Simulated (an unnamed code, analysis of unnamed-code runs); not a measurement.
# TeO2 (P4_12_12), nudged elastic band: V_O hop (2.6 Å) (q = 0), part 2 of 2

Aim: the barrier of one jump in TeO2 (P4_12_12) at charge 0: V_O hop (2.6 Å). The model is a cell of 48 host atoms with 1 O taken out; O is the atom that moves.

unnamed code; plane-wave PAW DFT, LDA; nudged elastic band between two relaxed defect structures.

So far, barrier forward (eV): step 4 (nudged elastic band, charge 0) 1.92.

### Step 5. Single point at the top of the path, LDA

A single point at the top of the band gives the levels near the gap and the populations there.

This step: plane-wave PAW DFT, LDA; single point of a defect supercell on a structure of the LDA path.

The input, q0.top.probe/input.yaml:

```yaml
crystal:
  lattice:
    - [-4.74415802, 4.74415802, 7.37272066]
    - [4.74415802, -4.74415802, 7.37272066]
    - [4.74415802, 4.74415802, -7.37272066]
  atoms:
    - { symbol: Te, position: [0.2473743, 0.24506313, 0.985011] }
    - { symbol: Te, position: [0.2435046, 0.7435002, 0.48796013] }
    - { symbol: Te, position: [0.74954182, 0.238797, 0.48496017] }
[... 5 atom lines left out ...]
    - { symbol: Te, position: [0.38910996, 0.3816135, 0.51963474] }
    - { symbol: Te, position: [0.38308536, 0.86900894, 0.00446887] }
[... 2 atom lines left out ...]
    - { symbol: Te, position: [0.02069679, 0.01434623, 0.02474849] }
[... 5 atom lines left out ...]
    - { symbol: O, position: [0.59135886, 0.02527459, 0.30880633] }
    - { symbol: O, position: [0.6070365, 0.51961356, 0.81464902] }
[... 6 atom lines left out ...]
    - { symbol: O, position: [0.70994151, 0.2758988, 0.30083475] }
[... 1 atom line left out ...]
    - { symbol: O, position: [0.39407312, 0.21258109, 0.56482287] }
[... 3 atom lines left out ...]
    - { symbol: O, position: [0.35040057, 0.21687866, 0.27419244] }
[... 10 atom lines left out ...]
    - { symbol: O, position: [0.40237304, 0.0969989, 0.93820881] }
    - { symbol: O, position: [0.39764397, 0.59220149, 0.43429589] }
[... 1 atom line left out ...]
    - { symbol: O, position: [0.90922204, 0.60668482, 0.946273] }
basis:
  ecutwfc: 420
  xc_grid: 2
hamiltonian:
  xc: lda
kpoints:
  mp_grid: { grid: [1, 1, 1], shift: [0.25, 0.25, 0.25] }
scf:
  occupations: { method: fixed }
  max_iter: 60
output:
  forces: true
  eigenvalues: true
  eigenstates: { localisation: true }
  populations: true
  write_density: true
  write_potential: true
  volumetric_format: npy
  elf: true
checkpoint:
  write: "../q0.top.probe.run"
  compress: false
  write_wavefunctions: false
  write_every: 100000
```

Run with:

```console
$ dft run input.yaml --threads 8 --pin off --max-ram 14131MiB --backend cpu --events-out ev --progress --plain --runs-dir out
```

Elapsed: 8 s, on 8 threads of Arm Neoverse V2, shared host; peak memory 1.3 GiB.

Read from the output:

| Property | Result |
| --- | --- |
| free energy | -126415.0518 eV |

States next to the filling edge at the first k-point, on the run's own zero (eigenstates.tsv). The participation number counts the atoms that a state is spread over, of 47; bands count from 0.

```csv
spin,band,energy (eV),occupation,participation,largest share on,share
both,215,8.395,2.00,32.1,O32,0.06
both,216,8.455,2.00,33.5,O17,0.06
both,217,8.495,2.00,31.0,O23,0.06
both,218,8.567,2.00,26.5,O47,0.08
both,219,8.633,2.00,15.4,O33,0.14
both,220,10.243,2.00,6.4,Te13,0.36
both,221,10.945,0.00,12.7,O33,0.16
both,222,11.483,0.00,26.9,Te9,0.11
both,223,11.623,0.00,33.3,Te14,0.06
both,224,11.700,0.00,32.2,Te7,0.05
both,225,11.889,0.00,31.9,Te9,0.06
```

Under LDA at one point at (¼, ¼, ¼), the highest filled state is spread over 6 of 47 atoms, and the lowest empty one, 0.70 eV above it, is spread over 13 of 47 atoms.

Löwdin populations of the atoms near the centre, and their excess over far atoms of the same element, which can also hold differences between inequivalent host sites (the log counts sites from 0):

```csv
atom,distance from the centre (Å),electrons,excess
O33,0.33,6.803,-0.039
Te9,1.65,14.384,0.283
O29,2.63,6.827,-0.015
Te1,2.77,14.105,0.005
O45,2.91,6.835,-0.007
O19,2.95,6.830,-0.011
Te13,3.08,14.791,0.691
Te3,3.14,14.190,0.089
```

ELF in the ac plane at fractional y = 0.252, through the centre, with atoms of Te and O within 0.45 Å of it. It is the smooth field of the valence electrons, not physical close to the nuclei.

Ten even steps from '0' (0.02) to '9' (0.85), each cell a mean:
```
2432420023210015787411344421
6753321232100025775101233224
9852334564100013331012332247
9621468897200000000124431258
6203786896100000000367631157
1016987962000000003788720133
0037998520024541015898510000
0025653210489972026764222100
0012222214899961013323565311
1112332127978840001256665322
1134542138888510003653234333
1357752137764210036510033221
2588851134332210256200232100
3788620122234311255322321000
3565201234677520233456641001
1221001358888610135789851000
0000001488788400258769830000
0000002699996100489788510000
3200003788741001589874100124
7410002343210000355421102689
8300001344431000122222127999
6200025666631111123331169889
3000255324532211345531278887
1011341004321113577520368763
```
Columns run along a (10.0 Å), rows up along c (10.0 Å). Atoms in or near the plane, at fractional coordinates: Te at (0.25, 0.99), Te at (0.75, 0.48), O at (0.22, 0.80), O at (0.71, 0.30), O at (0.39, 0.56), O at (0.90, 0.06), O at (0.35, 0.27).

Valence density in the ac plane at fractional y = 0.252, through the centre, with atoms of Te and O within 0.45 Å of it. It is the smooth field of the valence electrons, not physical close to the nuclei.

Ten steps, logarithmic in the rise over the least value, from '_' (0 e/Å³) to '@' (13 e/Å³), each cell a mean:
```
....::::==##@@@@##--::..____..::======::....::------::..
--------==##%%**==::..______..::----::..__..::----::::::
==--::::--======--::..______........____..::----::::::--
--::....::==****==::____________________::------::..::--
::....::==**####==::__________________..--====::....::::
____..::++####**--..________________..--====--::____....
____..--++**++--..______......______::--====::..________
____..::----::....__..--==--::..__..::----::....________
____..::::::::....::==****++::..____........::::::....__
......::----::....--**####==::________..::--====--::....
....::--==--::..::==****++--..______..--++##%%**--::....
..::--==++--::..::==++==--..______..::++%%@@@@**--::....
..--==++==::....::----::::..______::--##@@@@##--::..____
..--====::..__..::::----::....__..::==**##**==::..______
..::::::..____..::--====--::..__..::--======--::________
______________..--++****==::______..--++****==..________
____________..::==####**==..____..::++##%%**--..________
____________..--++##**==::______..==**%%##++::__________
..__________..::====--::________::==++++==::..________..
::..________....::::..__________..::----::..____..::----
--..________....::::::..________..::::::::......--++**++
::..______..::--====--....____....::----::....::++####++
..______..::++####**--::........::--==--::....==**##**==
..____..::++%%@@@@**--....__..::--====--::..::==++++--::
```
Columns run along a (10.0 Å), rows up along c (10.0 Å). Atoms in or near the plane, at fractional coordinates: Te at (0.25, 0.99), Te at (0.75, 0.48), O at (0.22, 0.80), O at (0.71, 0.30), O at (0.39, 0.56), O at (0.90, 0.06), O at (0.35, 0.27).

Electrostatic potential energy in the ac plane at fractional y = 0.252, through the centre, with atoms of Te and O within 0.45 Å of it. With pseudopotentials it is smooth inside the atoms' cores, unlike the true potential.

Ten even steps from '0' (-25 eV) to '9' (15 eV), each cell a mean:
```
9987389974799998767998754568
9886378647999999899997543578
7886433479999999999987544788
8988752269999999999987667899
9999710069999999999987789999
9999300389999999999865899999
9999425899999999999867999999
9998777889998899999999998999
9987656789731599999998767899
9875446898200699999864434789
9864457896014899998558963789
8864478987567899986499954899
9864689886567899973799737999
9888999865568999863676478999
9999998765568999874334799999
9999998875116999987412799999
9999999860017999984002899999
9999999940269999981016999999
9999999976899999983368999999
9999999999999999987778899998
9999999877789999876567899524
9999986543579998754468994003
9999855785479998644578971027
9998559995589998655789874478
```
Columns run along a (10.0 Å; values clipped at the 3rd and 97th percentile), rows up along c (10.0 Å). Atoms in or near the plane, at fractional coordinates: Te at (0.25, 0.99), Te at (0.75, 0.48), O at (0.22, 0.80), O at (0.71, 0.30), O at (0.39, 0.56), O at (0.90, 0.06), O at (0.35, 0.27).

The distance between the highest filled and the lowest empty level goes from 1.87 eV at the start to 0.70 eV at the top.

### Step 6. Outcome

| Item | Value |
| --- | --- |
| barrier forward | 1.92 eV (in doubt, see below) |
| barrier backward | 1.92 eV |
| end less start | 0.00 eV |
| hop length | 2.44 Å |
| band iterations, as the log counts them | 9 |

**Reading.** The top of the band lies 1.92 eV above the start and 1.92 eV above the end. In at least one step between neighbouring images a covalent bond changes partner or an atom goes far. The images sample such a step coarsely, so the top may lie higher. Limits: one k-point off the zone centre stands for the whole zone; spin–orbit coupling, which can matter with heavy atoms, is left out.

[Logs are printed without paths, hosts, clocks, repeated set-up lines and the standing remarks that a program may print on its own settings, such as how far it seeks lower states.]

[Hosts, paths, dates, database ids (printed as entryN), source tags and the programs' standing remarks are cut or masked in the printed files.]
